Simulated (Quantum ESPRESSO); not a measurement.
**CdS (Hawleyite): Raman and infrared activity**

Aim: Raman and infrared lines of CdS (Hawleyite).

Main program and level: Quantum ESPRESSO 8.0 development, patched; DFT LDA, scalar-relativistic, plane waves, PseudoDojo norm-conserving pseudopotentials.

Report form: the programs' logs are mostly left out.

## Step 1: The starting structure

The structure is cubic, space group F-43m (No. 216). Conventional cell: a = 5.833 Å, b = 5.833 Å, c = 5.833 Å, α = 90.00°, β = 90.00°, γ = 90.00°. Nearest to Cd lie 4 S at 2.53 Å. Nearest to S lie 4 Cd at 2.53 Å. Farther neighbours and most contacts between anions are not listed.

## Step 2: A first look

Before anything dear is run, a loose run with smearing shows whether this is a metal and how far the cell is from rest.

File probe.in:

```
&control
   calculation = 'scf'
   prefix = 'x'
   outdir = './tmp'
   pseudo_dir = './pseudo'
   tprnfor = .true.
   tstress = .true.
   verbosity = 'high'
/
&system
   ibrav = 2
   celldm(1) = 11.02277248
   nat = 2
   ntyp = 2
   ecutwfc = 102.0
   occupations = 'smearing'
   smearing = 'gaussian'
   degauss = 0.01
/
&electrons
   conv_thr = 1.0d-07
   mixing_beta = 0.7
   electron_maxstep = 100
/
ATOMIC_SPECIES
 Cd    112.4140  Cd.upf
 S      32.0600  S.upf
ATOMIC_POSITIONS crystal
 Cd     0.000000000   0.000000000   0.000000000
 S      0.250000000   0.250000000   0.250000000
K_POINTS automatic
 6 6 6 0 0 0
```

Started as:

```sh
$ OMP_NUM_THREADS=1 mpirun -n 4 pw.x -nk 4 -in probe.in > probe.out
```

The job ended after 8.6 s (4 MPI ranks of Intel Xeon at 2.70GHz, shared host).

Numbers from this step:

```yaml
volume_per_atom: 24.81 Å³
pressure: -2.42 GPa
gap_on_the_k_mesh: 0.8604 eV
```

A gap of 0.86 eV opens on this mesh, so the crystal is taken as an insulator; the start stands at -2.4 GPa.

## Step 3: Relaxation

The relaxation runs at a cutoff a fifth above that of the response, since stress converges more slowly with the basis than frequencies do. Forces and stress are brought to rest with tight thresholds.

File relax.in:

```
&control
   calculation = 'vc-relax'
   prefix = 'x'
   outdir = './tmp'
   pseudo_dir = './pseudo'
   tprnfor = .true.
   tstress = .true.
   forc_conv_thr = 2.0d-05
   etot_conv_thr = 1.0d-07
   nstep = 40
/
&system
   ibrav = 2
   celldm(1) = 11.02277248
   nat = 2
   ntyp = 2
   ecutwfc = 122
   occupations = 'fixed'
   nbnd = 15
/
&electrons
   conv_thr = 1.0d-11
   mixing_beta = 0.7
   electron_maxstep = 100
/
&ions
/
&cell
   press_conv_thr = 0.2
/
ATOMIC_SPECIES
 Cd    112.4140  Cd.upf
 S      32.0600  S.upf
ATOMIC_POSITIONS crystal
 Cd     0.000000000   0.000000000   0.000000000
 S      0.250000000   0.250000000   0.250000000
K_POINTS automatic
 8 8 8 0 0 0
```

Started as:

```sh
$ OMP_NUM_THREADS=1 mpirun -n 4 pw.x -nk 4 -in relax.in > relax.out
```

Run time: 1.7 min. Hardware: 4 MPI ranks.

Step by step:

```csv
step,energy less that of the first step (eV),largest force (eV/Å),pressure (GPa),volume (Å³)
1,0.0000,0.0000,-2.36,49.62
2,-0.0075,0.0000,-1.66,49.02
3,-0.0135,0.0000,-0.51,48.14
4,-0.0141,0.0000,0.03,47.75
5,-0.0141,0.0000,0.00,47.77
6,-0.0141,0.0000,0.00,47.77
7,-0.0141,0.0000,0.00,47.77
```

```csv
"conventional cell, symmetrised",before,after,change
a (Å),5.833,5.760,-1.3 %
b (Å),5.833,5.760,-1.3 %
c (Å),5.833,5.760,-1.3 %
volume (Å³/atom),24.81,23.88,-3.7 %
```

The relaxed structure:

```xyz
2
Lattice="-2.8798 0.0000 2.8798 0.0000 2.8798 2.8798 -2.8798 2.8798 0.0000" Properties=species:S:1:pos:R:3 pbc="T T T"
Cd    0.0000    0.0000    0.0000
S    -1.4399    1.4399    1.4399
```

The last row of the table of steps is pw.x's closing run on a basis chosen anew for the final cell, so its energy can jump.

This step gave:

```
volume per atom   : 23.88 Å³
pressure          : -0.001 GPa
gap on the k-mesh : 0.9419 eV
```

The volume changes by -3.7 % from the cell with which this run began.

## Step 4: Ground state

The response is built on this ground state, so it is converged far tighter than an energy would need. With a gap, occupations are fixed, which also allows the response to an electric field.

File scf.in:

```
&control
   calculation = 'scf'
   prefix = 'x'
   outdir = './tmp'
   pseudo_dir = './pseudo'
   tprnfor = .true.
   tstress = .true.
/
&system
   ibrav = 2
   celldm(1) = 10.88421517
   nat = 2
   ntyp = 2
   ecutwfc = 102.0
   occupations = 'fixed'
   nbnd = 15
/
&electrons
   conv_thr = 1.0d-12
   mixing_beta = 0.7
   electron_maxstep = 100
/
ATOMIC_SPECIES
 Cd    112.4140  Cd.upf
 S      32.0600  S.upf
ATOMIC_POSITIONS crystal
 Cd     0.000000000   0.000000000   0.000000000
 S      0.250000000   0.250000000   0.250000000
K_POINTS automatic
 8 8 8 0 0 0
```

Started as:

```sh
$ OMP_NUM_THREADS=1 mpirun -n 4 pw.x -nk 4 -in scf.in > scf.out
```

Run time: 14 s. Hardware: 4 MPI ranks.

This step gave:

```
pressure : -0.04600 GPa
```

The cell stands at -0.046 GPa, close enough for phonons.

## Step 5: Linear response at Γ

At q = 0 one unit cell holds all displacements; symmetry groups them into irreducible representations that are solved one by one. The response to a field gives ε∞ and the Born charges, which polar modes need. Third-order response adds the Raman tensors.

File ph.in:

```
phonons
&inputph
   prefix = 'x'
   outdir = './tmp'
   fildyn = 'g.dyn'
   tr2_ph = 1.0d-18
   epsil = .true.
   lraman = .true.
   elop = .true.
/
0.000000000000 0.000000000000 0.000000000000
```

Started as:

```sh
$ OMP_NUM_THREADS=1 mpirun -n 4 ph.x -nk 4 -in ph.in > ph.out
```

It took 22 min on 4 MPI ranks.

Read from the output:

| Item | Value |
| --- | --- |
| miss of the charge sum rule | 0.02686 e |
| largest acoustic frequency at the zone centre before the sum rule | -0.69 cm⁻¹ |
| highest optical zone-centre mode (no LO-TO term) | 243.9 cm⁻¹ |
| lowest optical zone-centre mode | 243.9 cm⁻¹ |
| mean high-frequency dielectric constant | 7.435 |
| largest Born charge in size (third of the trace) | 2.185 e |

Born charge (rows field, columns displacement), before the sum rule (e), principal values of the symmetric part by kind of site:

```csv
atom,atoms with these values,low,middle,high,mean
Cd1,1,2.16,2.16,2.16,2.16
S2,1,-2.18,-2.18,-2.18,-2.18
```

In full for S2:

```
-2.18  0.00  0.00
 0.00 -2.18  0.00
 0.00  0.00 -2.18
```

High-frequency dielectric tensor:

```
7.43 0.00 0.00
0.00 7.43 0.00
0.00 0.00 7.43
```

The acoustic modes at Γ come out as far as 0.7 cm⁻¹ from zero, where they should vanish, a small numerical error; the Born charges miss their sum rule by 0.027 e, which is fair.

## Step 6: Zone-centre analysis

A rigid shift of the crystal must cost nothing, but grids and finite bases break this; the acoustic sum rule is imposed before the matrix is diagonalised again. With Born charges the intensities follow, and the static dielectric tensor.

File dynmat.in:

```
&input
   fildyn = 'g.dyn'
   asr = 'simple'
   fileig = 'dynmat.eig'
   lperm = .true.
/
```

Started as:

```sh
$ dynmat.x -in dynmat.in > dynmat.out
```

Elapsed: 0.71 s, on 1 thread.

This step gave:

```
mean static dielectric constant : 10.71
```

Unit eigenvectors of the mass-weighted matrix after the sum rule; no LO-TO term. Modes at Γ, with each element's share of the kinetic energy:

```csv
mode,frequency (cm⁻¹),symmetry,Cd %,S %
1,0.0,acoustic,78,22
2,0.0,acoustic,78,22
3,0.0,acoustic,78,22
4,243.9,T2,22,78
5,243.9,T2,22,78
6,243.9,T2,22,78
```

Displacements in mode 6 (243.9 cm⁻¹), the largest set to 1:
```
Cd1  0.00 -0.29  0.00
S2   0.00  1.00  0.00
```

Degenerate modes summed, no LO-TO term. Lines of the infrared spectrum (strongest = 100):

```csv
position (cm⁻¹),lines merged,label,"IR intensity, relative"
244,3,T2,100
```

Degenerate modes summed. Raman lines, with heights relative to the strongest:

```csv
position (cm⁻¹),lines merged,label,"Raman activity, relative"
244,3,T2,100
```

Static dielectric tensor (ions relaxed, fixed cell):

```
10.71  0.00  0.00
 0.00 10.71  0.00
 0.00  0.00 10.71
```

The rule moves no optical mode by more than 0.1 cm⁻¹.

## Step 7: Sum rules set otherwise: a sum rule for molecules or wires on a crystal

This rule also removes rotations, which suits molecules and not a crystal; it is tried to see the harm.

File dynmat.in:

```
&input
   fildyn = 'g.dyn'
   asr = 'zero-dim'
   fileig = 'dynmat.eig'
   lperm = .true.
/
```

Started as:

```sh
$ dynmat.x -in dynmat.in > dynmat.out
```

Wall time 0.69 s (1 thread).

The program raised no error, yet the settings are not those of a careful run.

The fault: a sum rule for molecules or wires on a crystal; 2 optical modes are projected out to zero frequency, as if they were rotations, and the static dielectric tensor is spoilt.

For a crystal the rule has to be 'simple' or 'crystal'.

Zone-centre frequencies as printed; negative means imaginary. Modes:

```csv
mode,frequency (cm⁻¹)
1,0
2,0
3,0
4,0
5,0
6,243.9
```

## Step 8: The LO-TO splitting (1 0 0)

A longitudinal polar mode sets up a macroscopic field that stiffens it; the term hangs on the direction from which q goes to zero.

File dynmat.in:

```
&input
   fildyn = 'g.dyn'
   asr = 'simple'
   fileig = 'dynmat.eig'
   q(1) = 1.0
   q(2) = 0.0
   q(3) = 0.0
/
```

Started as:

```sh
$ dynmat.x -in dynmat.in > dynmat.out
```

Elapsed: 0.75 s, on 1 thread.

This step gave:

- highest mode moved by the LO-TO term: 292.7 cm⁻¹

Zone-centre frequencies as printed; negative means imaginary. Modes:

```csv
mode,frequency (cm⁻¹)
1,0
2,0
3,0
4,243.9
5,243.9
6,292.7
```

The field moves one mode, from 244 to 293 cm⁻¹; the others stay.

## Step 9: Summary of results

```json
{
 "space group after relaxation": "F-43m",
 "volume per atom": "23.9 Å³",
 "gap on the k-mesh": "0.942 eV",
 "highest optical zone-centre mode (no LO-TO term)": "243.9 cm⁻¹",
 "highest mode moved by the LO-TO term (probably not converged in the k mesh)": "292.7 cm⁻¹",
 "mean high-frequency dielectric constant (probably not converged in the k mesh)": "7.43",
 "largest Born charge in size (third of the trace) (probably not converged in the k mesh)": "2.18 e",
 "mean static dielectric constant (probably not converged in the k mesh)": "10.7",
 "imaginary optical modes at the zone centre (no q mesh in this session)": "none"
}
```

**Reading.** The largest Raman activity of CdS (Hawleyite) lies at 244 cm⁻¹ and the strongest infrared line at 244 cm⁻¹ (transverse modes). At the LDA level the optical modes of CdS (Hawleyite) at the zone centre (no LO-TO term) lie at 244 cm⁻¹. Along the directions run, the highest mode that the macroscopic field moves lies at 293 cm⁻¹. Lattice motion raises the mean dielectric constant from 7.435 to 10.71. The Raman intensities rest on static tensors of the transverse modes; green light lies near or above this gap, where resonance changes them. ε∞, the Born charges and what follows from them are probably not converged in the k mesh. The Lyddane-Sachs-Teller relation holds: (ωLO/ωTO)² is 1.44 and ε₀/ε∞ is 1.44. These are harmonic frequencies at zero temperature: anharmonic shifts and linewidths and thermal expansion are left out. The build is a development version in which the Raman tensors of release 7.5 are mended; dynmat.x leaves out the electro-optic term of LO lines.

[Host names and launcher messages were left out of these logs when they were recorded.]

[Logs are printed without paths, hosts, clocks, repeated set-up lines and the standing remarks that a program may print on its own settings, such as how far it seeks lower states.]

[Hosts, paths, dates, database ids (printed as entryN), source tags and the programs' standing remarks are cut or masked in the printed files.]
